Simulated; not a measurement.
# V_B-O_P (0) in a 64-atom cell of BP (F-43m), part 2 of 3

Aim: the structure, spin and electronic states of V_B-O_P in BP (F-43m) with charge 0. The model is a cell of 64 host atoms with 1 site emptied and 1 O put on a site of the host.

Plane-wave PAW DFT, r2SCAN; relaxation and single points of a defect supercell.

So far: Set-up; Relaxation, r2SCAN.

### 3. Single point

Level of this step: plane-wave PAW DFT, r2SCAN; single point of a neutral defect supercell on the structure relaxed with r2SCAN.

The relaxed structure is kept and the sampling changed to a 2×2×2 shifted mesh. This run also reports how far each state near the gap is spread, and the spin density at the nuclei.

The sampling is now a 2×2×2 shifted mesh.

Input file q0_M2.point/input.yaml:

```yaml
crystal:
  checkpoint: "../q0_M2.relax_smeared.run"
  host: checkpoint
basis:
  ecutwfc: 500
  xc_grid: 2
hamiltonian:
  xc: r2scan
kpoints:
  mp_grid: { grid: [2, 2, 2], shift: [0.5, 0.5, 0.5] }
magnetization:
  spin_polarized: true
  initial_magnetization: 2
  spin_locking: { lock_magnetization: hard }
scf:
  occupations: { method: fermi_dirac, width: 0.01 }
  max_iter: 60
output:
  forces: true
  eigenvalues: true
  charged_corrections:
    epsilon: 9.31
    static_epsilon: 9.42
    defect_position: [0.4375, 0.4375, 0.4375]
  eigenstates: { localisation: true }
  populations: true
  efg: {}
  band_densities: [{ bands: [v1, v1] }, { bands: [c1, c1] }]
  write_density: true
  write_potential: true
  volumetric_format: npy
  elf: true
checkpoint:
  read: "../q0_M2.relax_smeared.run"
  write: "../q0_M2.point.run"
  compress: false
  write_wavefunctions: false
  write_every: 100000
```

Started as:

```
> dft run input.yaml --threads 4 --pin off --max-ram 9420MiB --backend cpu --events-out ev --progress --plain --runs-dir out
```

Numbers of over 12 decimals in the logs are rounded to 6 here.

What it wrote:

```text
[...]
crystal.checkpoint: the structure is that of <dir>, a `relax` run, at its step 6: its result, under r2scan at a charge of 0 e; 63 atoms read, 0 with a starting moment; crystal.structure_sha256 for this input is
[...]
Crystal: 63 atoms, lattice volume = 746.904 Å³
Basis set: ecut = 500 eV, 18949 PW (Γ), exchange–correlation on 144×144×144 points (8 copies of the dense FFT grid, shifted against one another)
Bands: 191, of which v1, the nominal top of the filled ones, is band 127 counted from 1 (126 counted from 0)
Symmetry: 1 space group operations
[...]
k-points: 4 of 8 (time reversal used)
[...]
Stability of the state it starts from, as read at its close in the collinear treatment: not read, because the mixer in use, unlike msr1, does not test its closes by its own steps (another_mixer); its run was given moments
Starting moments: Σ|m| = 2 μB on 63 of 63 sites; this step starts from the density that it was given
[...]
SCF iter  11: F=-28981.455484 eV  HF=-28981.455484 eV  |F-HF|=2.46e-9  |Δ(HF+E_count)|=  3.38e-10  Δρ=5.72e-7 (↑5.69e-7 ↓5.72e-7)  dr2=8.60e-9  dr2_τ=4.82e-10  dr2_m=1.38e-10  M=2.000 μB ∫|m|=2.223 μB  ethr=1.51e-11  ⟨swp⟩=8.9  Hψ=7775  notcnv=0
SCF 1 converged in 11 iterations: F = -28981.455484 eV  dr2 = 8.60e-9
[...]
this state was not tested for a lower state beside it, because the mixer in use, unlike msr1, does not test its closes by its own steps (another_mixer; see scf.mixing.algorithm and scf.lower_state_search)
SCF converged after 11 iterations
Magnetization: 2.0000 μB (128.0000 up, 126.0000 down)
Absolute magnetization: 2.2284 μB (∫|ρ↑−ρ↓|, with the PAW one-centre terms)
[...]
Per-site moments (μB) at R_I (Å): [(0.000997554, 0.806349), (-0.00014539, 0.804477), (-0.000147339, 0.804508), [... 60 left out ...]
Free energy (F): -28981.455484 eV
[...]
Internal energy: -28981.455484 eV  (E = F + TS)
E sigma→0 (E₀):  -28981.455484 eV
Fermi energy:    9.295439 (↑ 9.932399, ↓ 8.974050) eV
[...]
--- Forces (eV/Å), atoms counted from 1 ---
  atom   1  B      0.02563498     0.02404637    -0.02489296
  atom   2  B      0.01971997     0.05272878    -0.05257468
  [... 5 atoms left out ...]
  atom   8  O      0.12824283     0.12742689    -0.12920419
  [... 3 atoms left out ...]
  atom  12  B      0.00078354    -0.03442869    -0.00655179
  [... 1 atom left out ...]
  atom  14  P      0.01093606     0.03261430     0.07911597
  atom  15  P     -0.07700508     0.03219994    -0.01046726
  [... 3 atoms left out ...]
  atom  19  B      0.00362201     0.00619529     0.03175255
  [... 11 atoms left out ...]
  atom  31  P      0.23628489    -0.18146807     0.18214613
  [... 2 atoms left out ...]
  atom  34  B     -0.03305486     0.00125053    -0.00148426
  [... 2 atoms left out ...]
  atom  37  P      0.03333321    -0.07723750    -0.01061255
  [... 8 atoms left out ...]
  atom  46  P     -0.17929136    -0.18043406    -0.23085680
  [... 6 atoms left out ...]
  atom  53  P     -0.17955717     0.23059402     0.18034329
  [... 10 atoms left out ...]
  max |Σ_I F_I| component: 2.26e-4 eV/Å
--- PAW observables at the nuclei: V_zz in 10²¹ V/m², potentials from the cell's mean, atoms counted from 1 ---
  [... 14 lines on atoms farther from the defect left out ...]
  atom   8  O  V_zz =   -16.317701   η = 0.0001   by run symmetry: allowed
            electrostatic potential = -621.478496 V   contact ρ = 2150.756031 e/Å³   contact ρ_s (e/Å³): all electrons -0.008816, valence +0.008818
  [... 6 lines on atoms farther from the defect left out ...]
  atom  12  B  V_zz =    +1.453836   η = 0.2051   by run symmetry: allowed
[...]
atom  14  P  V_zz =    +1.245748   η = 0.8768   by run symmetry: allowed
[...]
atom  15  P  V_zz =    +1.246150   η = 0.8752   by run symmetry: allowed
[...]
atom  19  B  V_zz =    +1.454517   η = 0.2054   by run symmetry: allowed
[...]
atom  31  P  V_zz =    +1.216344   η = 0.4809   by run symmetry: allowed
[...]
atom  34  B  V_zz =    +1.450423   η = 0.2053   by run symmetry: allowed
[...]
atom  37  P  V_zz =    +1.246178   η = 0.8759   by run symmetry: allowed
[...]
atom  46  P  V_zz =    +1.205062   η = 0.4909   by run symmetry: allowed
[...]
atom  53  P  V_zz =    +1.204118   η = 0.4912   by run symmetry: allowed
[...]
--- Band table (eV; the first three rows and the last of 8) ---
[...]
[... further k-points left out ...]
--- Löwdin populations: 63 sites ---
  site symbol       q [e]    m [muB]
     0      B      3.6843     0.0011
     1      B      3.6936    -0.0005
  [... 5 atoms left out ...]
     7      O      6.3381     0.0066
  [... 3 atoms left out ...]
    11      B      3.2693     0.0039
  [... 1 atom left out ...]
    13      P      4.2917     0.0066
    14      P      4.2916     0.0066
  [... 3 atoms left out ...]
    18      B      3.2693     0.0039
  [... 11 atoms left out ...]
    30      P      4.4811     0.4898
  [... 2 atoms left out ...]
    33      B      3.2692     0.0039
  [... 2 atoms left out ...]
    36      P      4.2917     0.0066
  [... 8 atoms left out ...]
    45      P      4.4817     0.4890
  [... 6 atoms left out ...]
    52      P      4.4817     0.4890
  [... 10 atoms left out ...]
  spilling = 0.008368 (of n_electrons = 254.000000)
--- Band densities, each state counted as filled ---
  window                                       electrons  max residual (eV)  cut levels
  bands: [v1, v1]                    1.000000 + 1.000000             2.5e-4           2
  bands: [c1, c1]                    1.000000 + 1.000000             2.5e-4           2
```

The job ended after 3.6 min (4 threads of Arm Neoverse V1, shared host; peak memory 4.1 GiB).

Under r2SCAN at a 2×2×2 shifted mesh the largest force component on this structure is 0.24 eV/Å, so it isn't at rest in these settings.

States next to the filling edge at the first k-point, on the run's own zero (eigenstates.tsv). The participation number counts the atoms that a state is spread over, of 63; bands count from 0.

```csv
spin,band,energy (eV),occupation,participation,largest share on,share
down,120,7.509,1.00,44.0,B1,0.06
down,121,7.509,1.00,44.0,B1,0.06
down,122,7.560,1.00,23.2,P31,0.11
down,123,7.830,1.00,54.5,B41,0.02
down,124,8.201,1.00,53.4,B41,0.03
down,125,8.201,1.00,53.4,B25,0.03
down,126,10.028,0.00,7.8,P53,0.28
down,127,10.028,0.00,7.8,P31,0.31
down,128,10.736,0.00,31.7,B12,0.07
down,129,10.959,0.00,59.7,B36,0.02
down,130,10.959,0.00,59.7,B2,0.02
up,122,7.451,1.00,44.5,B1,0.06
up,123,7.801,1.00,54.5,B41,0.02
up,124,8.083,1.00,47.2,P46,0.06
up,125,8.083,1.00,47.2,P53,0.05
up,126,9.156,1.00,11.1,P31,0.24
up,127,9.156,1.00,11.1,P46,0.24
up,128,10.702,0.00,31.5,B12,0.07
up,129,10.929,0.00,60.0,P6,0.02
up,130,10.930,0.00,60.0,B2,0.02
up,131,11.172,0.00,56.7,B1,0.03
up,132,11.462,0.00,61.5,P63,0.02
```

Under r2SCAN at the first k-point of a 2×2×2 shifted mesh, the highest filled state is spin up, spread over 11 of 63 atoms, and the lowest empty one, 0.87 eV above it, is spin down, spread over 8 of 63 atoms.

Valence electrons by atom (Löwdin), nearest atoms first, with the excess over far atoms of the same element, which can also hold differences between inequivalent host sites (the log counts sites from 0):

```csv
atom,distance from the centre (Å),electrons,excess
O8,1.40,6.338,-
B12,2.32,3.269,-0.411
B34,2.32,3.269,-0.411
B19,2.32,3.269,-0.411
P46,2.54,4.482,0.237
P31,2.54,4.481,0.236
P53,2.54,4.482,0.237
P14,3.27,4.292,0.047
```

The largest moments in the atoms' spheres: P31 0.17, P46 0.17, P53 0.17, B33 0.02, B9 0.02, B17 0.02 μB.

Isotropic hyperfine couplings from the contact spin densities (Fermi contact term with core polarisation, no dipolar part), the largest:

```csv
atom,isotope,distance from the centre (Å),contact spin density (e/Å³),A (MHz)
P53,31P,2.54,2.89,388.4
P46,31P,2.54,2.89,388.4
P31,31P,2.54,2.89,387.9
P30,31P,5.16,0.322,43.1
P29,31P,5.16,0.322,43.1
P45,31P,5.16,0.321,43.1
P54,31P,5.17,0.321,43.1
P47,31P,5.16,0.321,43.0
P55,31P,5.17,0.321,43.0
P32,31P,5.66,0.274,36.8
```

Spin density in the ac plane at fractional y = 0.438, through the centre, with atoms of B within 0.45 Å of it.

Ten even steps from '_' (-0.01 e/Å³) to '@' (0.21 e/Å³), each cell a mean:
```
__________________________________________________
__________________________________________________
________________________________________....______
________________________________________......____
__________________________________________....____
__________________________________________________
__________________________________________________
__________________________..::::__________________
________________________..--##**::________________
________________________..==@@@@++..______________
________________________..--**##==..______________
__________________________..::::::________________
__________________________________________________
__________________________________________________
__________________________________________________
__________________________________________________
__________________________________________________
__________________________________________________
__________________________________________________
__________________________________________________
__________________________________________________
__________________________________________________
__________________________________________________
__________________________________________________
```
Columns run along a (9.1 Å), rows up along c (9.1 Å). Atoms in or near the plane, at fractional coordinates: B at (0.26, 0.26).

ELF in the ac plane at fractional y = 0.438, through the centre, with atoms of B within 0.45 Å of it. It is the smooth field of the valence electrons, not physical close to the nuclei.

Ten even steps from '_' (0.02) to '@' (0.94), each cell a mean:
```
++====::______::==##@@@@##++++--..____..--**%%@@%%
##--::______::==++##@@@@%%++--..____..==++**%%@@@@
++::..____..++##**++##%%##--..____..--**##++++%%%%
::______..--##@@@@##++**==..____..::++%%@@%%++++++
..____..--==##@@@@%%**==::____..::==++%%@@@@##++--
____::==****++##%%##==::____..--**##++**%%##++--..
..::==##@@%%**++++--..____::==**%%@@%%++++==::____
::==++##@@@@%%==::..____::****##%%@@@@**--..______
++##**++%%@@##--..______==%%%%**##%%##==..______::
%%@@%%++++**==..______..++%%@@%%##**++::____..::==
%%@@@@%%++==::__________==%%@@@@%%**--______::--++
++%%%%**==--..__________..++####**--..__..--++**++
++====--..________________..::::..____..--**%%@@%%
**--::..______..--++--______________..--++**%%@@@@
++::..__......--**##**::__________..--**##++++%%%%
::____..------**####++::________..::++%%@@%%++**++
..____::====::**##++--________..--==++%%@@@@##++--
____::++##**::::==::______..::==**##++**%%##++--..
..::++%%@@@@**----..____..--++##@@@@##++++==::____
--++++%%@@@@%%++--::____::++++**@@@@%%++--..______
**##**++%%%%**--::..__..==##**==**%%##==..______::
%%@@@@**++**--..____..--**@@@@##++++==..____..::==
##@@@@%%++--..____..::==**@@@@@@**==::______::--==
++##%%**--..____::==****++##%%##==::____..--++##++
```
Columns run along a (9.1 Å), rows up along c (9.1 Å). Atoms in or near the plane, at fractional coordinates: B at (0.26, 0.26).

Valence density in the ac plane at fractional y = 0.438, through the centre, with atoms of B within 0.45 Å of it. It is the smooth field of the valence electrons, not physical close to the nuclei.

Ten even steps from '_' (0.03 e/Å³) to '@' (0.91 e/Å³), each cell a mean:
```
**==::..______..::==##%%##++--::..____..::--**%%%%
==::..______..::==##@@@@**--....______::==++%%@@%%
--..______..::++****####==::..______..--****##%%**
..______..::==##@@##**==::..______..--++@@@@**++--
______..::--**%%@@##==::..______..--==##@@%%++--..
____..::==++**##**==::..____..::--++**##**==--..__
__..::==##%%**++--....____..::==**%%%%**==::..____
..--==##@@@@++--..______..::==**@@@@##==::..______
::++****%%##==..________..--****##%%++::..______..
++%%@@##**==::__________..--++##**++--..______..::
##@@@@##==::..____________..--++==--..______..::==
####**==::..________________..::::..______..--==**
**==--....____________________________..::--**%%%%
==::..________......__________________::==++%%@@##
::..______....--++==::______________..--****##%%++
..______..::--**%%**--____________..--**@@%%**++--
______..::==++####++::__________..--++##@@%%++--..
____..::==##****++::..______..::--++**##**==--..__
__..--++##@@##++--..______..--++##%%##++--::..____
..--++##@@%%**--::..____..--++**@@@@**--::..______
--++######**--....____..::++##**####==::..______..
++%%@@##++--..______..::==##@@%%**==::..______..::
##@@%%**--::..____....--++%%@@##==::..______..::==
####++--....____..::--++**##**==::..______..--==**
```
Columns run along a (9.1 Å), rows up along c (9.1 Å). Atoms in or near the plane, at fractional coordinates: B at (0.26, 0.26).

(Part 2 of 3 ends here.)

[Logs are printed without paths, hosts, clocks, repeated set-up lines and the standing remarks that a program may print on its own settings, such as how far it seeks lower states.]

[Hosts, paths, dates, database ids (printed as entryN), source tags and the programs' standing remarks are cut or masked in the printed files.]

[A defect's name tells the site on which it was built; relaxed atoms can leave that site.]

[For some hosts the program warned that the k-mesh of the response run may be too coarse for force constants and the static dielectric constant; such warnings are not shown here.]
